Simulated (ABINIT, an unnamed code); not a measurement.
Two runs on AlBiO3 (R3c).

```cif
data_structure
_symmetry_space_group_name_H-M 'P 1'
_symmetry_Int_Tables_number 1
_cell_length_a 5.4600
_cell_length_b 5.4600
_cell_length_c 5.4600
_cell_angle_alpha 59.457
_cell_angle_beta 59.457
_cell_angle_gamma 59.457
_cell_volume 113.68
loop_
_atom_site_label
_atom_site_type_symbol
_atom_site_fract_x
_atom_site_fract_y
_atom_site_fract_z
_atom_site_occupancy
Al1 Al 0.27861 0.27861 0.27861 1
Al2 Al 0.77861 0.77861 0.77861 1
Bi3 Bi 0.00558 0.00558 0.00558 1
Bi4 Bi 0.50558 0.50558 0.50558 1
O5 O 0.54987 0.08438 0.98505 1
O6 O 0.04987 0.48505 0.58438 1
O7 O 0.98505 0.54987 0.08438 1
O8 O 0.48505 0.58438 0.04987 1
O9 O 0.58438 0.04987 0.48505 1
O10 O 0.08438 0.98505 0.54987 1
```

The cell and positions are those that the Materials Project relaxed with its own functionals (PBE, PBE+U or r2SCAN), kept fixed. Spin-orbit coupling is left out unless a run names it.

The first (ABINIT, G0W0 on LDA, norm-conserving files, 2×2×2 mesh, 119 bands, screening to 114.3 eV, Godby-Needs plasmon pole) moved the gap on the mesh from 2.98 eV to 3.94 eV.

Q: What gap does the second give (unnamed code, G0W0 on LDA, PAW, 2×2×2 mesh, 111 bands, screening to 114.29 eV, contour deformation)?

3.81 eV, that is −0.13 eV from the first. The starting gaps already differ by −0.04 eV, and the corrections by −0.09 eV.

In the G0W0 run levels were corrected at 2 k points alone, so a gap called «on the mesh» is the least over those, and an edge elsewhere would be missed.

A denser mesh or path gives a starting gap of 2.83 eV: the GW mesh misses a band edge, so its gaps are not the fundamental one.

Measured cost of this study's runs, whether or not they are used above (LDA, AlBiO3, 10 atoms), on shared hosts:

| program | run | k-mesh | cutoff | bands | empty bands | screening cutoff | frequencies | hardware | wall time |
| --- | --- | --- | --- | --- | --- | --- | --- | --- | --- |
| unnamed code | G0W0 | 2×2×2 | 420 eV | – | 75 | 114.3 eV | contour deformation | 4 threads of Arm Neoverse V1 | 4.1 s |

Each time is that of one step. Some steps read the files of earlier runs, which need not all be listed here.

[Paths, hosts, dates, memory and timing lines, banners, echoed tables and standing remarks are left out of the program output.]

[Logs are printed without paths, hosts, clocks, repeated set-up lines and the standing remarks that a program may print on its own settings, such as how far it seeks lower states.]

[Runs of the session that timed out or met a known fault of the program may be left out.]

[Hosts, paths, dates, database ids (printed as entryN), source tags and the programs' standing remarks are cut or masked in the printed files.]

[G0W0 gaps are taken among the corrected bands and points alone; a level outside them can change the order at an edge.]

[Where the unnamed code stands beside ABINIT at settings called matched, ABINIT's density can come from a denser mesh and the files from another edition; pairs whose starting gaps differed by over 0.03 eV were left out, so agreement reads better than it is.]
